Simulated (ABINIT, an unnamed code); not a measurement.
# Sr2H6Ru (Fm-3m): G0W0 on several meshes in ABINIT

Aim: the GW shift of Sr2H6Ru (Fm-3m) against the k mesh.

Method: LDA and many-body steps on it, plane waves, in ABINIT 10.8.3.

### 1. Set-up

Symmetry: Fm-3m, No. 225, cubic system. Conventional cell: a = 7.600 Å, b = 7.600 Å, c = 7.600 Å, α = 90.00°, β = 90.00°, γ = 90.00°. Nearest to Sr lie 12 H at 2.69 Å. Nearest to H lie 1 Ru at 1.69 Å and 4 H at 2.40 Å and 4 Sr at 2.69 Å. Nearest to Ru lie 6 H at 1.69 Å. Farther neighbours are not listed.

The cell and positions come from the Crystallography Open Database and are kept as given unless a step says otherwise.

### 2. Empty states on the mesh, 2×2×2 mesh, 217 bands

This step: ABINIT 10.8.3; DFT, LDA, plane waves, norm-conserving pseudopotentials.

The sums over transitions need many empty states on a uniform mesh; this step solves for them.

Contents of run.abi:

```
acell 3*1.0 Angstrom
rprim 
  0.000000000000 3.800000000000 3.800000000000
  3.800000000000 0.000000000000 3.800000000000
  3.800000000000 3.800000000000 -0.000000000000
ntypat 3
znucl 38 1 44
natom 9
typat 1 1 2 2 2 2 2 2 3
xred 
  0.250000000000 0.250000000000 0.250000000000
  0.750000000000 0.750000000000 0.750000000000
  0.777000000000 0.223000000000 0.223000000000
  0.223000000000 0.777000000000 0.223000000000
  0.223000000000 0.777000000000 0.777000000000
  0.777000000000 0.223000000000 0.777000000000
  0.223000000000 0.223000000000 0.777000000000
  0.777000000000 0.777000000000 0.223000000000
  0.000000000000 0.000000000000 0.000000000000
pp_dirpath "pseudos"
pseudos "Sr.upf, H.upf, Ru.upf"
ecut 40
ngkpt 2 2 2
nshiftk 1
shiftk 0 0 0
kptopt 1
chksymbreak 0
iscf -2
irdden 1
istwfk *1
nband 217
nbdbuf 18
tolwfr 1e-09
nstep 60
prtvol 0
indata_prefix "in"
outdata_prefix "out"
tmpdata_prefix "tmp"
```

On the command line:

```
$ OMP_NUM_THREADS=1 mpirun -n 4 abinit run.abi > log
```

Numbers of over 12 decimals in the logs are rounded to 6 here.

The program printed:

```text
.Version 10.8.3 of ABINIT. v10.8.2 released Aug 2026.

 Symmetries : space group Fm -3 m (#225); Bravais cF (face-center cubic)
[... echo of the input left out ...]
== DATASET  1 ==================================================================
-   mpi_nproc: 4, omp_nthreads: 1 (-1 if OMP is not activated)
-    --> not optimal distribution: autoparal keyword recommended in input file <--

--- !DatasetInfo
iteration_state: {dtset: 1, }
dimensions: {natom: 9, nkpt: 3, mband: 217, nsppol: 1, nspinor: 1, nspden: 1, mpw: 8952, }
cutoff_energies: {ecut:  40.0, pawecutdg:  -1.0, }
[...]
2.84453    2.86180    2.86180    2.86180    2.87495    2.87495    2.87495    2.93838
   2.93839    2.94431    2.94431    2.94431    2.98680    3.01393    3.01396    3.01443
   3.02963
 prteigrs : prtvol=0 or 1, do not print more k-points.

== END DATASET(S) ==============================================================
================================================================================

 -outvars: echo values of variables after computation  --------
            nband         217
             nkpt           3
          spgroup         225
 [... the other variables as echoed above ...]

 Calculation completed.
```

Run time: 5 min. Hardware: 4 MPI ranks of AMD EPYC 7571, shared host; peak memory 0.51 GiB.

Numbers from this step:

| Property | Result |
| --- | --- |
| gap | 2.093 eV |
| k of the valence top | 0, 0, 0 |
| k of the conduction bottom | 0.5, 0.5, 0 |
| least direct gap | 2.154 eV |
| k points computed | 3 |
| lowest point of the top converged band, above the valence top | 70.3746 eV |

On this mesh the gap is 2.093 eV.

The density comes from a self-consistent run that is not shown.

### 3. Screening, 2×2×2 mesh, 93 bands, screening to 114.3 eV

The RPA dielectric matrix is built and inverted for each q.

This step: RPA screening on LDA, plane waves, norm-conserving pseudopotentials.

Edit run.abi of step 2 so:

```diff
@@ -27,10 +27,11 @@
 chksymbreak 0
-iscf -2
-irdden 1
 istwfk *1
-nband 217
-nbdbuf 18
-tolwfr 1e-09
-nstep 60
-prtvol 0
+occopt 1
+irdwfk 1
+optdriver 3
+nband 93
+ecuteps 4.2
+inclvkb 2
+awtr 1
+symchi 1
 indata_prefix "in"
```

The program printed:

```text
.Version 10.8.3 of ABINIT. v10.8.2 released Aug 2026.

 Symmetries : space group Fm -3 m (#225); Bravais cF (face-center cubic)
[... echo of the input left out ...]
== DATASET  1 ==================================================================
-   mpi_nproc: 4, omp_nthreads: 1 (-1 if OMP is not activated)

--- !DatasetInfo
iteration_state: {dtset: 1, }
dimensions: {natom: 9, nkpt: 3, mband: 93, nsppol: 1, nspinor: 1, nspden: 1, mpw: 8952, }
cutoff_energies: {ecut:  40.0, pawecutdg:  -1.0, }
electrons: {nelect:   4.20000000E+01, charge:   0.00000000E+00, occopt:   1.00000000E+00, tsmear:   1.00000000E-02, }

 SCREENING: Calculation of the susceptibility and dielectric matrices

 Based on a program developped by R.W. Godby, V. Olevano, G. Onida, and L. Reining.
 Incorporated in ABINIT by V. Olevano, G.-M. Rignanese, and M. Torrent.
.Using double precision arithmetic ; gwpc =  8

[... cell and pseudopotentials left out ...]
--------------------------------------------------------------------------------

 ==== K-mesh for the wavefunctions ====
 Number of points in the irreducible wedge :     3
[... list of points left out ...]
 Together with 48 symmetry operations and time-reversal symmetry
 yields     8 points in the full Brillouin Zone.

 ==== Q-mesh for the screening function ====
 Number of points in the irreducible wedge :     3
[... list of points left out ...]
 Together with 48 symmetry operations and time-reversal symmetry
 yields     8 points in the full Brillouin Zone.

 setmesh: FFT mesh size selected  =    40x   40x   40
          total number of points  =        64000

 vcoul_init : cutoff-mode = AUXILIARY_FUNCTION
 q-points for optical limit:   1
     1)      0.000010    0.000020    0.000030

- screening: taking advantage of time-reversal symmetry
- Maximum band index for partially occupied states nbvw = 21
- Remaining bands to be divided among processors   nbcw = 72
- Number of bands treated by each node ~18

 Number of electrons calculated from density =   42.0000; Expected =   42.0000
 average of density, n =  0.056712
 r_s =    1.6147
 omega_plasma =   22.9716 [eV]

 calculating chi0 at frequencies [eV] :
  1    0.000000E+00    0.000000E+00
  2    0.000000E+00    2.297162E+01

--------------------------------------------------------------------------------
  q-point number  1        q = ( 0.000000, 0.000000, 0.000000) [r.l.u.]
--------------------------------------------------------------------------------
[... chi0 elements left out ...]
 For q-point:  0.000010 0.000020 0.000030
  dielectric constant =   4.5851
  dielectric constant without local fields =   5.5676

  Average fulfillment of the sum rule on Im[epsilon] for q-point    1 :     59.26  [%]
[... wings left out ...]
  q-point number  2        q = ( 0.500000, 0.000000, 0.000000) [r.l.u.]
--------------------------------------------------------------------------------
[... chi0 elements left out ...]
  Average fulfillment of the sum rule on Im[epsilon] for q-point    2 :     67.20  [%]

 [... 1 further q-points ...]
```

Run time: 55 s. Hardware: 4 MPI ranks; peak memory 1.2 GiB; 3.7 min of CPU time.

This step gave:

| Item | Value |
| --- | --- |
| ε∞ with local fields, on this mesh, along the program's q direction | 4.585 |
| the same without local fields | 5.568 |
| plasma frequency | 22.97 eV |
| plane waves in the screening matrix | 307 |

Local fields lower ε∞ by 18 %. On a Γ-centred mesh this coarse the value itself is usually too large, while a short band sum pulls it down.

### 4. 2×2×2

The self-energy is evaluated for the states that the input lists, and the levels follow from it, in one-shot runs by the linearised quasiparticle equation.

This step: G0W0 on LDA, plane waves, norm-conserving pseudopotentials.

Edit run.abi of step 3 so:

```diff
@@ -30,8 +30,17 @@
 irdwfk 1
-optdriver 3
+optdriver 4
 nband 93
+gwcalctyp 0
+ecutsigx 40
+symsigma 1
+nkptgw 2
+kptgw 
+  0.0000000000 0.0000000000 0.0000000000
+  0.5000000000 0.5000000000 0.0000000000
+bdgw 
+  19 23
+  20 23
 ecuteps 4.2
-inclvkb 2
-awtr 1
-symchi 1
+irdscr 1
+ppmodel 1
 indata_prefix "in"
```

The program printed:

```text
.Version 10.8.3 of ABINIT. v10.8.2 released Aug 2026.

 Symmetries : space group Fm -3 m (#225); Bravais cF (face-center cubic)
[... echo of the input left out ...]
== DATASET  1 ==================================================================
-   mpi_nproc: 4, omp_nthreads: 1 (-1 if OMP is not activated)

--- !DatasetInfo
iteration_state: {dtset: 1, }
dimensions: {natom: 9, nkpt: 3, mband: 93, nsppol: 1, nspinor: 1, nspden: 1, mpw: 8952, }
cutoff_energies: {ecut:  40.0, pawecutdg:  -1.0, }
electrons: {nelect:   4.20000000E+01, charge:   0.00000000E+00, occopt:   1.00000000E+00, tsmear:   1.00000000E-02, }

 SIGMA: Calculation of the GW corrections

 Based on a program developped by R.W. Godby, V. Olevano, G. Onida, and L. Reining.
 Incorporated in ABINIT by V. Olevano, G.-M. Rignanese, and M. Torrent.
.Using double precision arithmetic ; gwpc =  8

[... cell and pseudopotentials left out ...]
--------------------------------------------------------------------------------

 ==== K-mesh for the wavefunctions ====
 Number of points in the irreducible wedge :     3
[... list of points left out ...]
 Together with 48 symmetry operations and time-reversal symmetry
 yields     8 points in the full Brillouin Zone.

 ==== Q-mesh for screening function ====
 Number of points in the irreducible wedge :     3
[... list of points left out ...]
 Together with 48 symmetry operations and time-reversal symmetry
 yields     8 points in the full Brillouin Zone.

 vcoul_init : cutoff-mode = AUXILIARY_FUNCTION
 q-points for optical limit:   1
     1)      0.000010    0.000020    0.000030
 setmesh: FFT mesh size selected  =    60x   60x   60
          total number of points  =       216000

 Number of electrons calculated from density =   42.0000; Expected =   42.0000
 average of density, n =  0.056712
 r_s =    1.6147
 omega_plasma =   22.9716 [eV]

 === KS Band Gaps ===
  >>>> For spin  1
   Minimum direct gap =   2.1537 [eV], located at k-point      :   0.5000  0.5000  0.0000
   Fundamental gap    =   2.0934 [eV], Top of valence bands at :   0.0000  0.0000  0.0000
                                       Bottom of conduction at :   0.5000  0.5000  0.0000
 SIGMA fundamental parameters:
 PLASMON POLE MODEL  1
 number of plane-waves for SigmaX                 8873
 number of plane-waves for SigmaC and W            307
 number of plane-waves for wavefunctions          8873
 number of bands                                    93
 number of independent spin polarizations            1
 number of spinorial components                      1
 number of k-points in IBZ                           3
 number of q-points in IBZ                           3
 number of symmetry operations                      48
 number of k-points in BZ                            8
 number of q-points in BZ                            8
 number of frequencies for dSigma/dE                 9
 frequency step for dSigma/dE [eV]                0.25
 number of omega for Sigma on real axis              0
 max omega for Sigma on real axis  [eV]           0.00
 zcut for avoiding poles [eV]                     0.10

 EPSILON^-1 parameters (SCR file):
 dimension of the eps^-1 matrix on file            307
 dimension of the eps^-1 matrix used               307
 number of plane-waves for wavefunctions          8873
 number of bands                                    93
 number of q-points in IBZ                           3
 number of frequencies                               2
 number of real frequencies                          1
 number of imag frequencies                          1

 matrix elements of self-energy operator (all in [eV])

 Perturbative Calculation

--- !SelfEnergy_ee
iteration_state: {dtset: 1, }
kpoint     : [   0.000,    0.000,    0.000, ]
spin       : 1
KS_gap     :    3.716
QP_gap     :    5.184
Delta_QP_KS:    1.468
data: !SigmaeeData |
     Band     E0 <VxcDFT>   SigX SigC(E0)      Z dSigC/dE  Sig(E)    E-E0       E
       19   4.731 -18.587 -21.930   3.827   0.782  -0.279 -18.209   0.379   5.110
       20   4.731 -18.587 -21.930   3.827   0.782  -0.279 -18.209   0.379   5.110
       21   4.731 -18.587 -21.930   3.827   0.782  -0.279 -18.209   0.379   5.110
       22   8.447 -13.841  -8.131  -3.461   0.821  -0.218 -11.994   1.846  10.293
       23   8.447 -13.841  -8.131  -3.461   0.821  -0.218 -11.994   1.846  10.293

--- !SelfEnergy_ee
iteration_state: {dtset: 1, }
kpoint     : [   0.500,    0.500,    0.000, ]
spin       : 1
KS_gap     :    2.154
QP_gap     :    3.293
Delta_QP_KS:    1.139
data: !SigmaeeData |
     Band     E0 <VxcDFT>   SigX SigC(E0)      Z dSigC/dE  Sig(E)    E-E0       E
       20   4.670 -18.457 -21.739   3.799   0.782  -0.279 -18.053   0.404   5.074
       21   4.670 -18.457 -21.739   3.799   0.782  -0.279 -18.053   0.404   5.074
       22   6.824 -13.676  -8.905  -2.896   0.823  -0.215 -12.133   1.543   8.367
       23   8.111 -10.143  -4.778  -3.498   0.839  -0.192  -8.576   1.567   9.678

== END DATASET(S) ==============================================================
================================================================================

 -outvars: echo values of variables after computation  --------
           etotal      0.0000000000E+00
            nband          93
             nkpt           3
          spgroup         225
 [... the other variables as echoed above ...]

 Calculation completed.
```

Run time: 22 s. Hardware: 4 MPI ranks; peak memory 1.2 GiB.

Numbers from this step:

| Item | Value |
| --- | --- |
| G0W0 gap on the points computed | 3.257 eV |
| starting gap on the mesh | 2.093 eV |
| k of the valence top | 0, 0, 0 |
| k of the conduction bottom | 0.5, 0.5, 0 |
| Z at the valence top | 0.782 |
| Z at the conduction bottom | 0.823 |
| least direct G0W0 gap on the computed points | 3.293 eV |

The gap on the mesh goes from 2.09 eV to 3.26 eV, a correction of +1.16 eV.

### 5. Empty states on the mesh, 4×4×4 mesh, 101 bands

This step: DFT, LDA, plane waves, norm-conserving pseudopotentials.

Edit run.abi of step 4 so:

```diff
@@ -22,3 +22,3 @@
 ecut 40
-ngkpt 2 2 2
+ngkpt 4 4 4
 nshiftk 1
@@ -27,20 +27,10 @@
 chksymbreak 0
+iscf -2
+irdden 1
 istwfk *1
-occopt 1
-irdwfk 1
-optdriver 4
-nband 93
-gwcalctyp 0
-ecutsigx 40
-symsigma 1
-nkptgw 2
-kptgw 
-  0.0000000000 0.0000000000 0.0000000000
-  0.5000000000 0.5000000000 0.0000000000
-bdgw 
-  19 23
-  20 23
-ecuteps 4.2
-irdscr 1
-ppmodel 1
+nband 101
+nbdbuf 8
+tolwfr 1e-09
+nstep 60
+prtvol 0
 indata_prefix "in"
```

The program printed:

```text
.Version 10.8.3 of ABINIT. v10.8.2 released Aug 2026.

 Symmetries : space group Fm -3 m (#225); Bravais cF (face-center cubic)
[... echo of the input left out ...]
== DATASET  1 ==================================================================
-   mpi_nproc: 4, omp_nthreads: 1 (-1 if OMP is not activated)

--- !DatasetInfo
iteration_state: {dtset: 1, }
dimensions: {natom: 9, nkpt: 8, mband: 101, nsppol: 1, nspinor: 1, nspden: 1, mpw: 8964, }
cutoff_energies: {ecut:  40.0, pawecutdg:  -1.0, }
[...]
1.43296    1.43296    1.43296    1.47255    1.47255    1.47255    1.48282    1.48635
   1.48635    1.48635    1.49065    1.49065    1.50508    1.50508    1.50508    1.55676
   1.55676    1.55904    1.63140    1.63141    1.63142
 prteigrs : prtvol=0 or 1, do not print more k-points.

== END DATASET(S) ==============================================================
================================================================================

 -outvars: echo values of variables after computation  --------
            nband         101
             nkpt           8
          spgroup         225
 [... the other variables as echoed above ...]

 Calculation completed.
```

Run time: 2.8 min. Hardware: 4 MPI ranks; peak memory 0.5 GiB; 11 min of CPU time.

This step gave:

* gap: 2.093 eV
* k of the valence top: 0, 0, 0
* k of the conduction bottom: 0.5, 0.5, 0
* least direct gap: 2.154 eV
* k points computed: 8
* lowest point of the top converged band, above the valence top: 35.98 eV

On this mesh the gap is 2.093 eV.

### 6. Screening, 4×4×4 mesh, 93 bands, screening to 114.3 eV

This step: RPA screening on LDA, plane waves, norm-conserving pseudopotentials.

Edit run.abi of step 5 so:

```diff
@@ -27,10 +27,11 @@
 chksymbreak 0
-iscf -2
-irdden 1
 istwfk *1
-nband 101
-nbdbuf 8
-tolwfr 1e-09
-nstep 60
-prtvol 0
+occopt 1
+irdwfk 1
+optdriver 3
+nband 93
+ecuteps 4.2
+inclvkb 2
+awtr 1
+symchi 1
 indata_prefix "in"
```

The program printed:

```text
.Version 10.8.3 of ABINIT. v10.8.2 released Aug 2026.

 Symmetries : space group Fm -3 m (#225); Bravais cF (face-center cubic)
[... echo of the input left out ...]
== DATASET  1 ==================================================================
-   mpi_nproc: 4, omp_nthreads: 1 (-1 if OMP is not activated)

--- !DatasetInfo
iteration_state: {dtset: 1, }
dimensions: {natom: 9, nkpt: 8, mband: 93, nsppol: 1, nspinor: 1, nspden: 1, mpw: 8964, }
cutoff_energies: {ecut:  40.0, pawecutdg:  -1.0, }
electrons: {nelect:   4.20000000E+01, charge:   0.00000000E+00, occopt:   1.00000000E+00, tsmear:   1.00000000E-02, }

 SCREENING: Calculation of the susceptibility and dielectric matrices

 Based on a program developped by R.W. Godby, V. Olevano, G. Onida, and L. Reining.
 Incorporated in ABINIT by V. Olevano, G.-M. Rignanese, and M. Torrent.
.Using double precision arithmetic ; gwpc =  8

[... cell and pseudopotentials left out ...]
--------------------------------------------------------------------------------

 ==== K-mesh for the wavefunctions ====
 Number of points in the irreducible wedge :     8
[... list of points left out ...]
 Together with 48 symmetry operations and time-reversal symmetry
 yields    64 points in the full Brillouin Zone.

 ==== Q-mesh for the screening function ====
 Number of points in the irreducible wedge :     8
[... list of points left out ...]
 Together with 48 symmetry operations and time-reversal symmetry
 yields    64 points in the full Brillouin Zone.

 setmesh: FFT mesh size selected  =    40x   40x   40
          total number of points  =        64000

 vcoul_init : cutoff-mode = AUXILIARY_FUNCTION
 q-points for optical limit:   1
     1)      0.000010    0.000020    0.000030

- screening: taking advantage of time-reversal symmetry
- Maximum band index for partially occupied states nbvw = 21
- Remaining bands to be divided among processors   nbcw = 72
- Number of bands treated by each node ~18

 Number of electrons calculated from density =   42.0000; Expected =   42.0000
 average of density, n =  0.056712
 r_s =    1.6147
 omega_plasma =   22.9716 [eV]

 calculating chi0 at frequencies [eV] :
  1    0.000000E+00    0.000000E+00
  2    0.000000E+00    2.297162E+01

--------------------------------------------------------------------------------
  q-point number  1        q = ( 0.000000, 0.000000, 0.000000) [r.l.u.]
--------------------------------------------------------------------------------
[... chi0 elements left out ...]
 For q-point:  0.000010 0.000020 0.000030
  dielectric constant =   4.2138
  dielectric constant without local fields =   5.1251

  Average fulfillment of the sum rule on Im[epsilon] for q-point    1 :     59.04  [%]
[... wings left out ...]
  q-point number  2        q = ( 0.250000, 0.000000, 0.000000) [r.l.u.]
--------------------------------------------------------------------------------
[... chi0 elements left out ...]
  Average fulfillment of the sum rule on Im[epsilon] for q-point    2 :     73.01  [%]

 [... 6 further q-points ...]
```

Wall time 7.7 min (4 MPI ranks); peak memory 2.2 GiB; 31 min of CPU time.

This step gave:

```
ε∞ with local fields, on this mesh, along the program's q direction : 4.214
the same without local fields                                       : 5.125
plasma frequency                                                    : 22.97 eV
plane waves in the screening matrix                                 : 307
```

(Continued in part 2 of 2.)

[Paths, hosts, dates, memory and timing lines, banners, echoed tables and standing remarks are left out of the program output.]

[Logs are printed without paths, hosts, clocks, repeated set-up lines and the standing remarks that a program may print on its own settings, such as how far it seeks lower states.]

[Runs of the session that timed out or met a known fault of the program may be left out.]

[Hosts, paths, dates, database ids (printed as entryN), source tags and the programs' standing remarks are cut or masked in the printed files.]

[G0W0 gaps are taken among the corrected bands and points alone; a level outside them can change the order at an edge.]

[Where the unnamed code stands beside ABINIT at settings called matched, ABINIT's density can come from a denser mesh and the files from another edition; pairs whose starting gaps differed by over 0.03 eV were left out, so agreement reads better than it is.]
